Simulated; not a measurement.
**Magnetic state of Gd (Gadolinium) from several starts**

Aim: find out whether Gd (Gadolinium) carries moments, and which collinear order costs least.

Program: an electronic-structure code. Level of theory: PBEsol with U = 3.6 eV on Gd f; plane-wave spin-polarised DFT, collinear, default PAW files, self-consistent single point. Results are calculated unless marked as measured.

**1. The starting structure**

Symmetry: P6_3/mmc, No. 194, hexagonal system. The conventional cell has a = 3.636 Å, b = 3.636 Å, c = 5.783 Å, α = 90.00°, β = 90.00°, γ = 120.00°. Gd has 12 Gd at 3.57 to 3.64 Å nearest.

**2. Start 1: ferro ++**

The density is converged from the given moments; the state reached depends on that start.

All moments start parallel, the simplest order.

input.yaml reads:

```yaml
crystal:
  lattice:
    - [3.636, 0.0, 0.0]
    - [-1.818, 3.1488683682, 0.0]
    - [0.0, 0.0, 5.7826]
  atoms:
    - { symbol: Gd, position: [0.3333333333, 0.6666666667, 0.25], spin: 7.0 }
    - { symbol: Gd, position: [0.6666666667, 0.3333333333, 0.75], spin: 7.0 }
magnetization:
  spin_polarized: true
kpoints:
  mp_grid: { grid: [14, 14, 8] }
hamiltonian:
  xc: pbesol
  hubbard: { sites: [{ species: Gd, l: f, u_eff: 3.6 }] }
scf:
  occupations: { method: fermi_dirac, width: 0.15 }
  lower_state_search: "off"
checkpoint:
  write: ground.run
  compress: false
  write_wavefunctions: false
  write_every: 100000
```

Started as:

```bash
$ dft run input.yaml --threads 2 --pin off --max-ram 5120MiB --backend cpu --events-out ev --progress --plain --runs-dir out
```

Numbers of over 12 decimals in the logs are rounded to 6 here.

Log:

```text
Gd: projections on atomic orbitals take those of the free atom [Kr 4d10] 4f7 5s2 5p6 5d1 6s2, of charge +0.00 (hamiltonian.pseudopotentials.projection_atoms); the dataset's partial waves leave at most 2.5e-4 of an orbital's norm unspanned inside its sphere
band count auto-derived: 31, from the close of a first SCF at 30 (N_el = 36.0; filled up to band 18; 30 by the electrons, moments and atoms)
Engine: dft, aarch64-unknown-linux-gnu
Pseudopotentials: kind: paw
Pseudopotential: Gd, paw, valence charge 18, recommended cutoff 420 eV (normal), Gd.paw
Functional definition: PBEsol
  exchange = pbesol_x
  correlation = pbesol_c
Crystal: 2 atoms, lattice volume = 66.207 Å³
Basis set: ecut = 420 eV, 1291 PW (Γ)
Bands: 30, of which v1, the nominal top of the filled ones, is band 18 counted from 1 (17 counted from 0)
Symmetry: 24 space group operations
Space group: P63/mmc (ITA 194), of the structure as read, at distance tolerance 4.0e-5 Å
Magnetic group: BNS 194.263 (UNI 1493), of the structure as read, at distance tolerance 4.0e-5 Å
k-points: 120 of 1568
Non-local potential: Gd, projectors of the file, l = 0: 3, l = 1: 2, l = 2: 2, l = 3: 3
PAW form: soft (Blöchl's): semilocal exchange-correlation on the pseudo side does not see the compensation charge
PAW frozen core: Gd, regenerated for the run's functional, and the local potential with it (the file was generated under x = pbe(κ = 0.804, μ = 0.219515), c = pbe(β = 0.066725))
PAW one-centre angular grid: Gd, 590 points (default); XC on 64 Gauss nodes
Initial density: superposition of atomic densities (chi_scale 0.1, normalization cell)
Starting moments: Σ|m| = 14 μB on 2 of 2 sites
Initial wavefunctions: pseudopotential atomic-orbital guess
Functional: x = pbesol(κ = 0.804, μ = 0.123457), c = pbesol(β = 0.046)
SCF iter   1: F=—  HF=-18450.982038 eV  |F-HF|=—  |Δ(HF+E_count)|=         —  Δρ=3.00e-1 (↑2.36e-1 ↓3.00e-1)  dr2=2.56e0  dr2_m=4.35e1  M=16.255 μB ∫|m|=16.255 μB  β_m=1.00  ethr=3.10e-3  ⟨swp⟩=4.9  Hψ=24952  notcnv=0
preconditioner: auto → Kerker (q_TF=auto, 2.465 Å⁻¹)  [metal: Δε(μ)=0.013 eV  Ē_g=12.214 eV  σ=0.150 eV  W_gap=0.02  n_scr=22 (ndim 8)  ℏωp=25.8 eV  f_vac=0.000  D(μ)=2.41/eV (n_scr^D=22)]
spin=Collinear: Kerker preconditioning applied to the charge; magnetization (m = ρ↑ − ρ↓) channel mixes plain (no charge-response kernel on spin).
SCF iter   2: F=—  HF=-18442.164923 eV  |F-HF|=—  |Δ(HF+E_count)|=    8.82e0  Δρ=4.07e-2 (↑9.92e-3 ↓4.07e-2)  dr2=9.74e-1  dr2_m=2.91e-1  M=15.835 μB ∫|m|=15.835 μB  β_m=0.30  ethr=3.10e-3  ⟨swp⟩=2.5  Hψ=18473  notcnv=0
SCF iter   3: F=—  HF=-18450.093760 eV  |F-HF|=—  |Δ(HF+E_count)|=    7.93e0  Δρ=1.81e-2 (↑1.77e-2 ↓1.81e-2)  dr2=5.61e-2  dr2_m=1.85e-1  M=15.722 μB ∫|m|=15.722 μB  β_m=0.30  ethr=2.71e-3  ⟨swp⟩=2.5  Hψ=14790  notcnv=0
SCF iter   4: F=—  HF=-18453.083316 eV  |F-HF|=—  |Δ(HF+E_count)|=    2.99e0  Δρ=1.32e-2 (↑1.13e-2 ↓1.32e-2)  dr2=3.11e-2  dr2_m=8.75e-2  M=15.684 μB ∫|m|=15.684 μB  β_m=0.30  ethr=1.56e-4  ⟨swp⟩=2.5  Hψ=15569  notcnv=0
SCF iter   5: F=—  HF=-18454.559849 eV  |F-HF|=—  |Δ(HF+E_count)|=    1.48e0  Δρ=1.33e-2 (↑1.33e-2 ↓7.13e-3)  dr2=1.36e-2  dr2_m=6.33e-2  M=15.629 μB ∫|m|=15.629 μB  β_m=0.30  ethr=8.64e-5  ⟨swp⟩=2.5  Hψ=15375  notcnv=0
SCF iter   6: F=—  HF=-18455.203515 eV  |F-HF|=—  |Δ(HF+E_count)|=   6.44e-1  Δρ=9.37e-3 (↑9.37e-3 ↓5.39e-3)  dr2=7.22e-3  dr2_m=3.28e-2  M=15.583 μB ∫|m|=15.583 μB  β_m=0.30  ethr=3.79e-5  ⟨swp⟩=2.0  Hψ=14383  notcnv=0
Mixer restart at iter 6: flushing history
spin-set hold released at iteration 6 (site moments contracting): the magnetisation degrees of freedom join the quasi-Newton model from the next iteration; the mixer history was flushed
SCF iter   7: F=—  HF=-18455.529530 eV  |F-HF|=—  |Δ(HF+E_count)|=   3.26e-1  Δρ=6.48e-3 (↑6.48e-3 ↓3.57e-3)  dr2=4.08e-3  dr2_m=1.51e-2  M=15.552 μB ∫|m|=15.552 μB  β_m=0.65  ethr=2.01e-5  ⟨swp⟩=2.5  Hψ=13665  notcnv=0
SCF iter   8: F=—  HF=-18455.854597 eV  |F-HF|=—  |Δ(HF+E_count)|=   3.25e-1  Δρ=9.75e-4 (↑9.75e-4 ↓6.48e-4)  dr2=1.51e-4  dr2_m=3.79e-4  M=15.454 μB ∫|m|=15.454 μB  β_m=0.76  ethr=1.13e-5  ⟨swp⟩=2.4  Hψ=14599  notcnv=0
SCF iter   9: F=—  HF=-18455.855068 eV  |F-HF|=—  |Δ(HF+E_count)|=   4.71e-4  Δρ=2.83e-4 (↑2.73e-4 ↓2.83e-4)  dr2=2.32e-5  dr2_m=4.38e-5  M=15.438 μB ∫|m|=15.438 μB  β_m=0.88  ethr=4.19e-7  ⟨swp⟩=2.2  Hψ=11692  notcnv=0
SCF iter  10: F=—  HF=-18455.855249 eV  |F-HF|=—  |Δ(HF+E_count)|=   1.81e-4  Δρ=2.62e-4 (↑2.62e-4 ↓1.24e-4)  dr2=6.11e-5  dr2_m=1.02e-5  M=15.425 μB ∫|m|=15.425 μB  β_m=0.72  ethr=6.44e-8  ⟨swp⟩=2.9  Hψ=13459  notcnv=0
SCF iter  11: F=—  HF=-18455.855212 eV  |F-HF|=—  |Δ(HF+E_count)|=   3.65e-5  Δρ=5.90e-5 (↑5.48e-5 ↓5.90e-5)  dr2=3.41e-6  dr2_m=1.49e-6  M=15.421 μB ∫|m|=15.421 μB  β_m=0.86  ethr=6.44e-8  ⟨swp⟩=2.0  Hψ=11832  notcnv=0
SCF iter  12: F=—  HF=-18455.855219 eV  |F-HF|=—  |Δ(HF+E_count)|=   6.82e-6  Δρ=1.70e-5 (↑1.70e-5 ↓1.67e-5)  dr2=1.29e-7  dr2_m=1.44e-7  M=15.417 μB ∫|m|=15.417 μB  β_m=0.93  ethr=9.46e-9  ⟨swp⟩=2.1  Hψ=11938  notcnv=0
SCF iter  13: F=-18455.855220 eV  HF=-18455.855220 eV  |F-HF|=1.70e-8  |Δ(HF+E_count)|=   7.29e-7  Δρ=3.63e-6 (↑2.03e-6 ↓3.63e-6)  dr2=7.18e-9  dr2_m=4.20e-9  M=15.416 μB ∫|m|=15.416 μB  ethr=2.78e-10  ⟨swp⟩=5.3  Hψ=27367  notcnv=0
SCF 1, on 30 bands, converged in 13 iterations: F = -18455.855220 eV; the run's SCF on all bands comes behind
  greatest PAW one-centre occupation: 0.999 electrons in one spin orbital (limit 2), on the Gd atom at site 1 (counted from 0), in its partial waves of l = 0
The result of the SCF on 30 bands, without forces or a stress, told ahead of the SCF on all bands, whose result is the run's:
SCF converged after 13 iterations
Magnetization: 15.4156 μB (25.7078 up, 10.2922 down)
Absolute magnetization: 15.4156 μB (∫|ρ↑−ρ↓|, with the PAW one-centre terms)
Spin contamination: 0.0154 ħ² per cell (⟨S²⟩ above its minimum at these occupations)
Per-site moments (μB) at R_I (Å): [(7.430974, 1.473869), (7.430974, 1.473869)]
Free energy (F): -18455.855220 eV
Harris-Foulkes:  -18455.855220 eV  (|F-HF|=1.70e-8)
Internal energy: -18455.672742 eV  (E = F + TS)
E sigma→0 (E₀):  -18455.763981 eV
Entropy (-TS):   -0.182477 eV (-91.239 meV/atom)
Fermi energy:    12.164267 eV
--- Per-component energies (eV) ---
  E_band       = -102.511874
  E_kinetic    = 808.172904
  E_local      = -4235.000691  (includes V_loc(G=0)·N_el)
  E_nonlocal   = 578.010003
  E_hartree    = 1741.923311
  E_xc         = -463.321577
  E_vxc        = -504.798902  (∫ρ·V_xc dr)
  E_hubbard    = 0.060925  (on-site DFT+U / exact-exchange correction)
  E_vhub       = -25.108569  (the Hubbard potential's part of the band-sum identity)
  E_paw        = -12690.710669  (= ΣΔE_a)
  E_vpaw       = -207.632146  (= ΣTr[D̂ρ^β])
  E_aug_tail   = 0.000000  (compensation charges beyond the density's cutoff)
  E_ewald      = -4196.129290
  E_core_change = 1.322342  (= ΣΔE_core)
  E_smearing   = -0.182477  (= −TS)
  E_closure    = -0.000000  (closes the sum)
  Σ components = -18455.855220   (vs F -18455.855220, Δ=0.00e0)
--- Band table (eV; the first three rows and the last of 240) ---
  k-point 0 ↑: bands = [... 14 lower, 5.1793, 5.1933, 5.1933, 5.1999, 5.2373, 5.2373, 5.2611, 5.2662, ... 8 higher]
  k-point 1 ↑: bands = [... 14 lower, 5.1862, 5.1941, 5.1941, 5.1987, 5.2417, 5.2417, 5.2613, 5.2660, ... 8 higher]
  k-point 2 ↑: bands = [... 14 lower, 5.1720, 5.1942, 5.2131, 5.2131, 5.2480, 5.2480, 5.2618, 5.2655, ... 8 higher]
  k-point 119 ↓: bands = [... 14 lower, 13.8927, 13.8927, 13.9573, 13.9573, 14.0665, 14.0665, 14.1591, 14.1591, ... 8 higher]
Bands: 31, of which v1, the nominal top of the filled ones, is band 18 counted from 1 (17 counted from 0)
Initial density: handed on by an earlier stage of this run
Starting moments: Σ|m| = 14 μB on 2 of 2 sites; this step starts from the density that it was given
iter 1 solved again at ethr=2.03e-8 eV; its pass at ethr=3.10e-3 eV (dr2=7.32e-6 eV) is discarded
SCF iter   1: F=—  HF=-18455.855220 eV  |F-HF|=—  |Δ(HF+E_count)|=         —  Δρ=3.62e-6 (↑2.02e-6 ↓3.62e-6)  dr2=7.06e-9  dr2_m=4.18e-9  M=15.416 μB ∫|m|=15.416 μB  β_m=0.30  ethr=2.03e-8  ⟨swp⟩=4.1  Hψ=52687  notcnv=0
preconditioner: auto → Kerker (q_TF=auto, 2.465 Å⁻¹)  [metal: Δε(μ)=0.011 eV  Ē_g=13.498 eV  σ=0.150 eV  W_gap=0.02  n_scr=22 (ndim 8)  ℏωp=25.8 eV  f_vac=0.000  D(μ)=2.35/eV (n_scr^D=22)]
spin=Collinear: Kerker preconditioning applied to the charge; magnetization (m = ρ↑ − ρ↓) channel mixes plain (no charge-response kernel on spin).
SCF iter   2: F=-18455.855220 eV  HF=-18455.855220 eV  |F-HF|=1.21e-8  |Δ(HF+E_count)|=   2.52e-8  Δρ=3.13e-6 (↑1.69e-6 ↓3.13e-6)  dr2=5.53e-9  dr2_m=2.99e-9  M=15.416 μB ∫|m|=15.416 μB  ethr=1.96e-11  ⟨swp⟩=6.8  Hψ=25323  notcnv=0
SCF 2 converged in 2 iterations: F = -18455.855220 eV  dr2 = 5.53e-9
SCF converged after 15 iterations (13 of them on 30 bands)
Magnetization: 15.4156 μB (25.7078 up, 10.2922 down)
Absolute magnetization: 15.4156 μB (∫|ρ↑−ρ↓|, with the PAW one-centre terms)
Spin contamination: 0.0154 ħ² per cell (⟨S²⟩ above its minimum at these occupations)
Per-site moments (μB) at R_I (Å): [(7.430964, 1.473869), (7.430964, 1.473869)]
Free energy (F): -18455.855220 eV
Harris-Foulkes:  -18455.855220 eV  (|F-HF|=1.21e-8)
Internal energy: -18455.672740 eV  (E = F + TS)
E sigma→0 (E₀):  -18455.763980 eV
Entropy (-TS):   -0.182480 eV (-91.240 meV/atom)
Fermi energy:    12.164269 eV
--- Per-component energies (eV) ---
  E_band       = -102.511023
  E_kinetic    = 808.172729
  E_local      = -4234.999645  (includes V_loc(G=0)·N_el)
  E_nonlocal   = 578.009843
  E_hartree    = 1741.922479
  E_xc         = -463.321514
  E_vxc        = -504.798829  (∫ρ·V_xc dr)
  E_hubbard    = 0.060924  (on-site DFT+U / exact-exchange correction)
  E_vhub       = -25.108569  (the Hubbard potential's part of the band-sum identity)
  E_paw        = -12690.710608  (= ΣΔE_a)
  E_vpaw       = -207.631293  (= ΣTr[D̂ρ^β])
  E_aug_tail   = 0.000000  (compensation charges beyond the density's cutoff)
  E_ewald      = -4196.129290
  E_core_change = 1.322342  (= ΣΔE_core)
  E_smearing   = -0.182480  (= −TS)
  E_closure    = -0.000000  (closes the sum)
  Σ components = -18455.855220   (vs F -18455.855220, Δ=0.00e0)
--- Band table (eV; the first three rows and the last of 240) ---
  k-point 0 ↑: bands = [... 14 lower, 5.1793, 5.1933, 5.1933, 5.2000, 5.2373, 5.2373, 5.2611, 5.2663, ... 9 higher]
  k-point 1 ↑: bands = [... 14 lower, 5.1862, 5.1942, 5.1942, 5.1987, 5.2418, 5.2418, 5.2613, 5.2661, ... 9 higher]
  k-point 2 ↑: bands = [... 14 lower, 5.1721, 5.1943, 5.2132, 5.2132, 5.2480, 5.2480, 5.2619, 5.2655, ... 9 higher]
  k-point 119 ↓: bands = [... 14 lower, 13.8927, 13.8927, 13.9574, 13.9574, 14.0666, 14.0666, 14.1592, 14.1592, ... 9 higher]
Occupation matrices written to <dir>
```

Run time: 29 s. Hardware: 2 threads of Arm Neoverse V1, shared host; peak memory 0.65 GiB.

The column dr2 measures how far the density is from self-consistency, as an energy; F and HF (Harris–Foulkes) agree once it is small.

Site moment by atom:

```
atom  site moment (μB)
 Gd1              7.43
 Gd2              7.43
```

The run ends ferromagnetic, with moments up to 7.43 μB.

**3. Order 2, typed as antiferro +−**

Now an order with opposed moments, at the same cutoff and smearing.

input.yaml, the sections that differ from step 2:

```yaml
crystal:
  lattice:
    - [3.636, 0.0, 0.0]
    - [-1.818, 3.1488683682, 0.0]
    - [0.0, 0.0, 5.7826]
  atoms:
    - { symbol: Gd, position: [0.3333333333, 0.6666666667, 0.25], spin: 7.0 }
    - { symbol: Gd, position: [0.6666666667, 0.3333333333, 0.75], spin: -7.0 }
output:
  write_density: true
  write_potential: true
  elf: true
  volumetric_format: npy
# magnetization, kpoints, hamiltonian, scf, checkpoint: as in step 2
```

Log:

```text
[...]
Crystal: 2 atoms, lattice volume = 66.207 Å³
Basis set: ecut = 420 eV, 1291 PW (Γ)
Bands: 30, of which v1, the nominal top of the filled ones, is band 18 counted from 1 (17 counted from 0)
Symmetry: 12 space group operations
[...]
k-points: 120 of 1568 (time reversal used)
[...]
Starting moments: Σ|m| = 14 μB on 2 of 2 sites
Starting magnetic order: antiferromagnet; an inversion exchanges its spin sublattices: spin-degenerate at every k-point
[...]
SCF iter   1: F=—  HF=-18451.123351 eV  |F-HF|=—  |Δ(HF+E_count)|=         —  Δρ=2.70e-1 (↑2.70e-1 ↓2.70e-1)  dr2=2.53e0  dr2_m=4.35e1  M=-0.000 μB ∫|m|=15.504 μB  β_m=1.00  ethr=3.10e-3  ⟨swp⟩=4.9  Hψ=26777  notcnv=0
[...]
SCF iter  16: F=-18455.829232 eV  HF=-18455.829232 eV  |F-HF|=2.22e-8  |Δ(HF+E_count)|=   1.65e-6  Δρ=8.85e-6 (↑8.85e-6 ↓8.85e-6)  dr2=3.86e-8  dr2_m=3.82e-8  M=0.000 μB ∫|m|=15.043 μB  ethr=2.78e-10  ⟨swp⟩=3.4  Hψ=28142  notcnv=0
SCF 1, on 30 bands, converged in 16 iterations: F = -18455.829232 eV; the run's SCF on all bands comes behind
[...]
SCF converged after 16 iterations
Magnetization: 0.0000 μB (18.0000 up, 18.0000 down)
Absolute magnetization: 15.0434 μB (∫|ρ↑−ρ↓|, with the PAW one-centre terms)
[...]
Per-site moments (μB) at R_I (Å): [(7.346057, 1.473869), (-7.346057, 1.473869)]
Free energy (F): -18455.829232 eV
[...]
Internal energy: -18455.606432 eV  (E = F + TS)
E sigma→0 (E₀):  -18455.717832 eV
Entropy (-TS):   -0.222800 eV (-111.400 meV/atom)
Fermi energy:    12.111765 eV
[...]
--- Band table (eV; the first three rows and the last of 240) ---
  k-point 0 ↑: bands = [... 14 lower, 5.3068, 7.4206, 10.0954, 13.4721, 13.4721, 13.5007, 13.8096, 13.9649, ... 8 higher]
  k-point 1 ↑: bands = [... 14 lower, 5.3068, 7.5315, 10.0612, 13.3079, 13.4547, 13.4547, 13.8329, 13.9665, ... 8 higher]
  k-point 2 ↑: bands = [... 14 lower, 5.3068, 7.8474, 9.9152, 12.9499, 13.4181, 13.4181, 13.7524, 13.9345, ... 8 higher]
  k-point 119 ↓: bands = [... 14 lower, 5.2753, 11.3564, 11.3792, 11.8668, 12.0479, 12.3643, 13.2386, 13.9181, ... 8 higher]
Bands: 31, of which v1, the nominal top of the filled ones, is band 18 counted from 1 (17 counted from 0)
[...]
SCF iter   2: F=-18455.829232 eV  HF=-18455.829232 eV  |F-HF|=7.03e-8  |Δ(HF+E_count)|=   3.09e-8  Δρ=6.72e-6 (↑6.72e-6 ↓6.72e-6)  dr2=9.83e-9  dr2_m=2.54e-8  M=0.000 μB ∫|m|=15.043 μB  ethr=1.06e-10  ⟨swp⟩=7.1  Hψ=29357  notcnv=0
SCF 2 converged in 2 iterations: F = -18455.829232 eV  dr2 = 9.83e-9
SCF converged after 18 iterations (16 of them on 30 bands)
Magnetization: 0.0000 μB (18.0000 up, 18.0000 down)
Absolute magnetization: 15.0433 μB (∫|ρ↑−ρ↓|, with the PAW one-centre terms)
[...]
Per-site moments (μB) at R_I (Å): [(7.346032, 1.473869), (-7.346031, 1.473869)]
Free energy (F): -18455.829232 eV
[...]
Internal energy: -18455.606426 eV  (E = F + TS)
E sigma→0 (E₀):  -18455.717829 eV
Entropy (-TS):   -0.222806 eV (-111.403 meV/atom)
Fermi energy:    12.111746 eV
[...]
--- Band table (eV; the first three rows and the last of 240) ---
  k-point 0 ↑: bands = [... 14 lower, 5.3066, 7.4206, 10.0953, 13.4720, 13.4720, 13.5007, 13.8095, 13.9647, ... 9 higher]
  k-point 1 ↑: bands = [... 14 lower, 5.3066, 7.5315, 10.0611, 13.3078, 13.4546, 13.4546, 13.8328, 13.9662, ... 9 higher]
  k-point 2 ↑: bands = [... 14 lower, 5.3066, 7.8474, 9.9152, 12.9499, 13.4181, 13.4181, 13.7523, 13.9343, ... 9 higher]
  k-point 119 ↓: bands = [... 14 lower, 5.2751, 11.3564, 11.3792, 11.8668, 12.0478, 12.3643, 13.2385, 13.9179, ... 9 higher]
Occupation matrices written to <dir>
```

Wall time 69 s (2 threads); peak memory 0.76 GiB.

Site moment by atom:

```
atom  site moment (μB)
 Gd1              7.35
 Gd2             -7.35
```

The run ends antiferromagnetic, with moments up to 7.35 μB, 13.0 meV an atom above the first run in free energy.

Spin density in the ac plane at fractional y = 0.333, with atoms of Gd within 0.2 Å of it.

Ten even steps from '_' (-13 e/Å³) to '@' (0 e/Å³), each cell a mean:
```
@@@@@@@@@@@@@@@@@@@@@@@@@@@@
@@@@@@@@@@@@@@@@@@@@@@@@@@@@
@@@@@@@@@@@@@@@@@@@@@@@@@@@@
@@@@@@@@@@@@@@@@##++**%%@@@@
@@@@@@@@@@@@@@%%==__::**@@@@
@@@@@@@@@@@@@@##--__..**@@@@
@@@@@@@@@@@@@@%%**==++%%@@@@
@@@@@@@@@@@@@@@@@@%%%%@@@@@@
@@@@@@@@@@@@@@@@@@@@@@@@@@@@
@@@@@@@@@@@@@@@@@@@@@@@@@@@@
@@@@@@@@@@@@@@@@@@@@@@@@@@@@
@@@@@@@@@@@@@@@@@@@@@@@@@@@@
@@@@@@@@@@@@@@@@@@@@@@@@@@@@
@@@@@@@@@@@@@@@@@@@@@@@@@@@@
@@@@@@@@@@@@@@@@@@@@@@@@@@@@
@@@@@@@@@@@@@@@@@@@@@@@@@@@@
@@@@@@@@@@@@@@@@@@@@@@@@@@@@
@@@@@@@@@@@@@@@@@@@@@@@@@@@@
@@@@@@@@@@@@@@@@@@@@@@@@@@@@
@@@@@@@@@@@@@@@@@@@@@@@@@@@@
@@@@@@@@@@@@@@@@@@@@@@@@@@@@
@@@@@@@@@@@@@@@@@@@@@@@@@@@@
```
Columns run along a (3.6 Å), rows up along c (5.8 Å). Atoms in or near the plane, at fractional coordinates: Gd at (0.67, 0.75).

Valence density in the ac plane at fractional y = 0.333, with atoms of Gd within 0.2 Å of it. It is the smooth field of the valence electrons, not physical close to the nuclei.

Ten steps, logarithmic in the rise over the least value, from '_' (0 e/Å³) to '@' (13 e/Å³), each cell a mean:
```
______________....::::..____
____________..::======--::..
__________..--==******++--::
..________::==**%%@@%%##++--
..______..--++##@@@@@@%%**==
..______..--++%%@@@@@@%%**==
..________::++##%%@@@@##++--
__________..--++######**==::
____________::--==++++==::..
______________..::::::....__
____________________________
____________________________
____________________________
__........__________________
..::::::....________________
::::----::..______________..
::::----::..______________..
..::::::::..________________
..........__________________
____________________________
____________________________
____________________________
```
Columns run along a (3.6 Å), rows up along c (5.8 Å). Atoms in or near the plane, at fractional coordinates: Gd at (0.67, 0.75).

ELF in the ac plane at fractional y = 0.333, with atoms of Gd within 0.2 Å of it. It is the smooth field of the valence electrons, not physical close to the nuclei.

Ten even steps from '0' (0.13) to '9' (0.82), each cell a mean:
```
13332000111000
02331003566410
01210037999851
00100269999984
00000389735995
00000389725995
00100279989984
00210047999862
02320014677520
13431000122100
22222100000001
11011112222221
00000013455421
00000013566410
01221002566310
12432002466300
13432002465300
02321002566300
00110002566410
00000013555420
00000122333221
12222110000011
```
Columns run along a (3.6 Å), rows up along c (5.8 Å). Atoms in or near the plane, at fractional coordinates: Gd at (0.67, 0.75).

[end of part 1 of 2]

[Logs and program files are shortened in this print: banners, set-up blocks, solver, clock and traceback lines can be left out without a mark of their own.]

[Logs are printed without paths, hosts, clocks, repeated set-up lines and the standing remarks that a program may print on its own settings, such as how far it seeks lower states.]

[Hosts, paths, dates, database ids (printed as entryN), source tags and the programs' standing remarks are cut or masked in the printed files.]

[Where a cell is said to come from a database of computed structures, the database is the Materials Project.]
